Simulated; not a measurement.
# K_i (8-fold void) in KBr (Fm-3m), charge −1, part 2 of 2

One charge state (−1) of a self-interstitial in KBr (Fm-3m), run in a cell of 54 host atoms with 1 K put in.

Plane-wave PAW DFT, PBEsol; relaxation and single points of a defect supercell at fixed charge in a uniform background.

So far: Set-up; Relaxation, PBEsol.

### 3. Single point

Level of this step: plane-wave PAW DFT, PBEsol; single point of a charged defect supercell on the structure relaxed with PBEsol; PAW set soft_1.

Defect states can disperse in a cell of this size, so the energy is taken again at a 2×2×2 shifted mesh, on the relaxed structure. This run also reports how far each state near the gap is spread.

The sampling is now a 2×2×2 shifted mesh.

Input file qm1.point/input.yaml:

```yaml
crystal:
  checkpoint: "../qm1.relax.run"
  host: checkpoint
total_charge: -1
basis:
  ecutwfc: 420
  xc_grid: 2
hamiltonian:
  xc: pbesol
  pseudopotentials: { kind: paw, paw: { folder: soft_1 }, xc_functional: pbe }
kpoints:
  mp_grid: { grid: [2, 2, 2], shift: [0.5, 0.5, 0.5] }
scf:
  occupations: { method: fermi_dirac, width: 0.01 }
  max_iter: 80
output:
  forces: true
  eigenvalues: true
  charged_corrections:
    epsilon: 2.62
    static_epsilon: 5.31
    defect_position: [0.083333, 0.75, 0.75]
  eigenstates: { localisation: true }
  populations: true
  band_densities: [{ bands: [v1, v1] }, { bands: [c1, c1] }]
  write_density: true
  write_potential: true
  volumetric_format: npy
  elf: true
checkpoint:
  read: "../qm1.relax.run"
  write: "../qm1.point.run"
  compress: false
  write_wavefunctions: false
  write_every: 100000
```

The run is started by

```bash
dft run input.yaml --threads 8 --pin off --max-ram 15073MiB --backend cpu --events-out ev --progress --plain --runs-dir out
```

Numbers of over 12 decimals in the logs are rounded to 6 here.

Output:

```text
[...]
crystal.checkpoint: the structure is that of <dir>, a `relax` run, at its step 5: its result, under pbesol at a charge of -1 e; 55 atoms read, 0 with a starting moment; crystal.structure_sha256 for this input is
[...]
Crystal: 55 atoms, lattice volume = 1896.768 Å³
Basis set: ecut = 420 eV, 37117 PW (Γ), exchange–correlation on 192×192×192 points (8 copies of the dense FFT grid, shifted against one another)
Bands: 276, of which v1, the nominal top of the filled ones, is band 221 counted from 1 (220 counted from 0)
Symmetry: 1 space group operations
[...]
k-points: 4 of 8 (time reversal used)
[...]
SCF iter   6: F=-116419.819810 eV  HF=-116419.819810 eV  |F-HF|=4.08e-8  |Δ(HF+E_count)|=   5.81e-7  Δρ=1.24e-6  dr2=5.17e-8  ethr=2.26e-11  ⟨swp⟩=26.5  Hψ=9963  notcnv=0
SCF 1 converged in 6 iterations: F = -116419.819810 eV  dr2 = 5.17e-8
[...]
SCF converged after 6 iterations
Free energy (F): -116419.819810 eV
[...]
Internal energy: -116419.819810 eV  (E = F + TS)
E sigma→0 (E₀):  -116419.819810 eV
Fermi energy:    6.291029 eV
[...]
--- Forces (eV/Å), atoms counted from 1 ---
  atom   1  K     -0.01374005    -0.00078703    -0.00100259
  atom   2  Br    -0.00277994     0.00278545     0.00141155
  [... 2 atoms left out ...]
  atom   5  K      0.00722323    -0.00388136     0.00466893
  [... 6 atoms left out ...]
  atom  12  Br    -0.01023717     0.02016049    -0.00882610
  atom  13  K      0.00520962     0.00743404    -0.00018063
  [... 2 atoms left out ...]
  atom  16  Br    -0.01356281    -0.01173380     0.02009290
  atom  17  K     -0.00704550    -0.00965996    -0.00978820
  atom  18  Br     0.01575306     0.01607734     0.01221893
  [... 16 atoms left out ...]
  atom  35  K     -0.00565365     0.00538209     0.00297808
  [... 18 atoms left out ...]
  atom  54  Br     0.01818044    -0.01457505    -0.01079821
  atom  55  K     -0.00623787    -0.00491955    -0.00571245
  max |Σ_I F_I| component: 5.61e-6 eV/Å
--- Charged-cell corrections in eV (Makov–Payne, q = -1.000 e, ε = 2.620 of the electrons, 5.310 with the ions) ---
[...]
E_corr1          = +0.641193  (monopole, q²α_M/2εL)
  F Makov-Payne    = n/a  (the rows are of the electrons' constant alone; dft place-levels tells what screens the charge)
[...]
--- Band table (eV) ---
[...]
[... further k-points left out ...]
--- Löwdin populations: 55 sites ---
  site symbol       q [e]
     0      K      8.3336
     1     Br      7.6695
  [... 2 atoms left out ...]
     4      K      8.3499
  [... 6 atoms left out ...]
    11     Br      7.6681
    12      K      8.3508
  [... 2 atoms left out ...]
    15     Br      7.6680
    16      K      8.3549
    17     Br      7.6679
  [... 16 atoms left out ...]
    34      K      8.3505
  [... 18 atoms left out ...]
    53     Br      7.6681
    54      K      8.3602
  spilling = 0.003696 (of n_electrons = 442.000000)
--- Band densities, each state counted as filled ---
  window                                       electrons  max residual (eV)  cut levels
  bands: [v1, v1]                               2.000000             2.5e-9           0
  bands: [c1, c1]                               2.000000             3.1e-4           0
```

The job ended after 1.7 min (8 threads of Intel Xeon Platinum 8259CL at 2.50GHz (Skylake/Cascade Lake), shared host; peak memory 8.6 GiB).

In the SCF lines HF is the Harris–Foulkes energy and dr2 the Hartree energy of the density residual, in eV; the loop may stop once dr2 is under the threshold and the program's other checks hold. Hψ counts applications of the Hamiltonian.

Under PBEsol at a 2×2×2 shifted mesh the largest force component on this structure is 0.03 eV/Å.

From eigenstates.tsv, first k-point; energies on the run's zero. The participation number counts the atoms that a state is spread over, of 55; bands count from 0.

| spin | band | energy (eV) | occupation | participation | largest share on | share |
| --- | --- | --- | --- | --- | --- | --- |
| both | 215 | 1.094 | 2.00 | 20.1 | Br24 | 0.09 |
| both | 216 | 1.094 | 2.00 | 19.9 | Br6 | 0.10 |
| both | 217 | 1.152 | 2.00 | 21.6 | Br24 | 0.07 |
| both | 218 | 1.235 | 2.00 | 23.6 | Br14 | 0.08 |
| both | 219 | 1.235 | 2.00 | 23.5 | Br6 | 0.08 |
| both | 220 | 5.688 | 2.00 | 52.5 | K13 | 0.03 |
| both | 221 | 6.756 | 0.00 | 47.6 | K17 | 0.04 |
| both | 222 | 7.084 | 0.00 | 40.9 | K55 | 0.06 |
| both | 223 | 7.086 | 0.00 | 41.3 | K55 | 0.06 |
| both | 224 | 7.126 | 0.00 | 44.1 | Br18 | 0.05 |
| both | 225 | 7.148 | 0.00 | 35.3 | K5 | 0.06 |

Under PBEsol at the first k-point of a 2×2×2 shifted mesh, the highest filled state is spread over 52 of 55 atoms, and the lowest empty one, 1.07 eV above it, is spread over 48 of 55 atoms.

Löwdin populations of the atoms near the centre, and their excess over far atoms of the same element, which can also hold differences between inequivalent host sites (the log counts sites from 0):

| atom | distance from the centre (Å) | electrons | excess |
| --- | --- | --- | --- |
| K55 | 0.01 | 8.360 | 0.035 |
| Br18 | 2.97 | 7.668 | -0.001 |
| Br16 | 2.97 | 7.668 | -0.001 |
| Br54 | 2.97 | 7.668 | -0.001 |
| Br12 | 2.98 | 7.668 | -0.001 |
| K5 | 3.28 | 8.350 | 0.025 |
| K35 | 3.29 | 8.350 | 0.026 |
| K13 | 3.29 | 8.351 | 0.026 |

Smooth density of the highest filled band in the ac plane at fractional y = 0.750, through the centre, with atoms of K within 0.45 Å of it.

Ten steps, logarithmic in the rise over the least value, from '0' (0.16 × 1e-3 Å⁻³) to '9' (6.39 × 1e-3 Å⁻³), each cell a mean:
```
777766666642124544444543113566666677776
888753334555434442101244434555432356788
888752343356665542034313455665424533678
777764355335666664224531456676543552357
257645433235677766531211356677765332345
479984566666777777654323456677777666676
767997478877777777766544456677777777788
887553578887767776666653235666677777788
888765578887655565555553003455555666567
778753235777754443112344433444321234456
777752343367776653034213555554313421456
777764355335777765314421456665422452146
677776533235677776542112356666654211145
677777665455667777665433455666666543445
667777766655666666666554455666666655455
566666666544456666666543234556666654334
245544555541134554444543002455545555310
334321123444333432111234333444322234443
555420343134555442134312455554313421355
666541244203555554124430356666532442145
667665322103456665421221356666654210145
677776654334556666554333456667776543356
777777665544555666665544456667777765456
677777766533345555555543245666777776555
```
Columns run along a (13.9 Å), rows up along c (13.9 Å). Atoms in or near the plane, at fractional coordinates: K at (0.08, 0.75).

Smooth density of the lowest empty band in the ac plane at fractional y = 0.750, through the centre, with atoms of K within 0.45 Å of it.

Values in units of 1e-3 Å⁻³, 13 rows by 16 columns, each cell a mean:
```
2.3 1.5 0.8 0.7 0.4 0.2 0.5 0.5 0.5 0.4 0.2 0.9 1.1 1.1 1.7 2.1
2.7 1.4 0.4 0.7 0.7 0.7 0.4 0.3 0.4 0.2 0.5 0.8 0.7 0.7 0.5 2.1
1.1 2.2 0.4 0.5 0.7 1.3 1.1 0.5 0.4 0.2 0.6 1.0 1.0 0.7 0.5 0.8
1.6 4.1 1.1 2.1 1.9 1.8 1.7 1.3 0.7 0.4 0.6 1.0 1.2 1.3 1.5 2.1
2.4 1.3 0.8 2.5 2.4 1.0 1.1 1.1 0.9 0.4 0.2 0.6 0.7 0.7 0.7 1.2
1.4 1.3 0.4 0.6 1.7 1.4 0.7 0.3 0.4 0.5 0.4 0.4 0.3 0.2 0.3 0.5
1.1 1.2 0.7 0.7 0.8 2.0 1.8 0.8 0.5 0.3 0.8 0.8 0.5 0.4 0.2 0.5
1.0 1.2 1.0 0.8 1.0 1.8 2.2 1.8 1.0 0.6 1.0 1.3 1.0 0.6 0.4 0.6
0.6 0.8 0.7 0.6 0.4 0.8 1.5 1.5 1.3 0.6 0.4 1.1 1.2 0.9 0.4 0.2
0.4 0.4 0.2 0.2 0.3 0.4 0.7 0.4 0.4 0.5 0.5 0.7 0.5 0.4 0.5 0.4
1.0 0.5 0.4 0.4 0.4 0.9 0.9 0.5 0.6 0.3 1.1 1.4 0.7 0.5 0.3 0.8
1.5 1.2 0.6 0.3 0.4 0.9 1.2 1.0 0.6 0.5 1.2 1.9 1.8 0.9 0.4 0.9
1.7 1.7 1.2 0.6 0.3 0.6 1.1 1.1 0.9 0.5 0.8 1.7 2.1 2.0 1.1 0.8
```
Columns run along a (13.9 Å), rows up along c (13.9 Å). Atoms in or near the plane, at fractional coordinates: K at (0.08, 0.75).

Valence density in the ac plane at fractional y = 0.750, through the centre, with atoms of K within 0.45 Å of it. It is the smooth field of the valence electrons, not physical close to the nuclei.

Ten steps, logarithmic in the rise over the least value, from '0' (0.0 e/Å³) to '9' (4.0 e/Å³), each cell a mean:
```
211112211235543111221124554211222111233
111123443223443223344322344322344332111
111124555432111123455543111112345543211
343323455542100012356654210001245554322
578763334432100001234444210000123444323
589997422222100000012232210000001122222
368998631111100000000122210000000011111
124676521012221000000124442100000012221
211223221112343211111124554311111112333
211123332211233322333322344322333332333
111124554321112223455543212112345543222
000123555532100012345554210001235555321
000002345443100000134444310000123444321
000000122332100000011232210000001223221
000000001222100000000122210000000012221
210000001234321000000124442100000012444
431112211235542111221124554311222112455
432234443223443223344322344322334432234
211234555422122123455543212112345554221
000123566542100012356654210001234555321
000002344442100001234444210000013444321
000000122322100000012232210000001122221
000000001222100000000122210000000012322
210000001234421000000124432100000012343
```
Columns run along a (13.9 Å), rows up along c (13.9 Å). Atoms in or near the plane, at fractional coordinates: K at (0.08, 0.75).

From the caveats of place-levels on the PBEsol run of this state at a 2×2×2 shifted mesh, each cut to its opening words:

- charge −1: how wide its charge is, is not read beside other atoms or cores, and a band state would take no correction
- charge −1: a band-filling correction moves a carrier to the host's band edge, which changes its energy by -0.562 eV
- charge −1: its alignment with the host at atomic sites is doubtful: the mean over the far sites moves by -0.0657 eV from their farther parts to their nearer, more than [...]
- charge −1: its displacements don't fall off away from the defect: farther atoms stand 0.043 Å off the host's places

### 4. What came out

```json
{
 "charge": "−1",
 "total moment": "none, the run has no spin polarisation",
 "energy gained in the first finished relaxation of this state as set up": "1.18 eV, from the start as set up",
 "largest displacement from the places given at the start": "0.45 Å",
 "neighbours of K55": "Br 2.97, Br 2.97, Br 2.97, Br 2.97, K 3.29, K 3.29, K 3.29, K 3.29 Å",
 "highest filled state at the first k-point": "spread over 52 of 55 atoms",
 "lowest empty state at the first k-point": "1.07 eV above it, spread over 48 of 55 atoms"
}
```

At charge −1 the cell relaxes by 1.18 eV from its start (a figure that depends in part on that start) in its first finished relaxation; after the last one (PBEsol) atoms stand up to 0.45 Å from the places given at the start; at the first k-point the highest filled state is spread over 52 of 55 atoms and the lowest empty one lies 1.07 eV above it. place-levels (PBEsol) holds charge −1 at 0 μB, and puts (0/−1) at 4.39 eV (with band filling) above the valence top, with a gap of 4.34 eV. The energy fell by 1.181 eV from the randomly displaced start; against the sites as typed, K13 ends farthest off, by 0.45 Å, once the mean shift is taken out. Against a neutral run at the same places, place-levels reads the difference in charge as wide (3.84 Å where it is widest against the cell, wide from 1.96 Å); the carrier so read can be that of either run. Under PBEsol at a 2×2×2 shifted mesh, the place-levels run that reads this state adds a band-filling term of -0.56 eV, which it does where it finds carriers beyond a band edge of the host. What this leaves open: PBEsol makes the gap too small and tends to spread out bound carriers.

[Logs are printed without paths, hosts, clocks, repeated set-up lines and the standing remarks that a program may print on its own settings, such as how far it seeks lower states.]

[Hosts, paths, dates, database ids (printed as entryN), source tags and the programs' standing remarks are cut or masked in the printed files.]

[A defect's name tells the site on which it was built; relaxed atoms can leave that site.]

[For some hosts the program warned that the k-mesh of the response run may be too coarse for force constants and the static dielectric constant; such warnings are not shown here.]
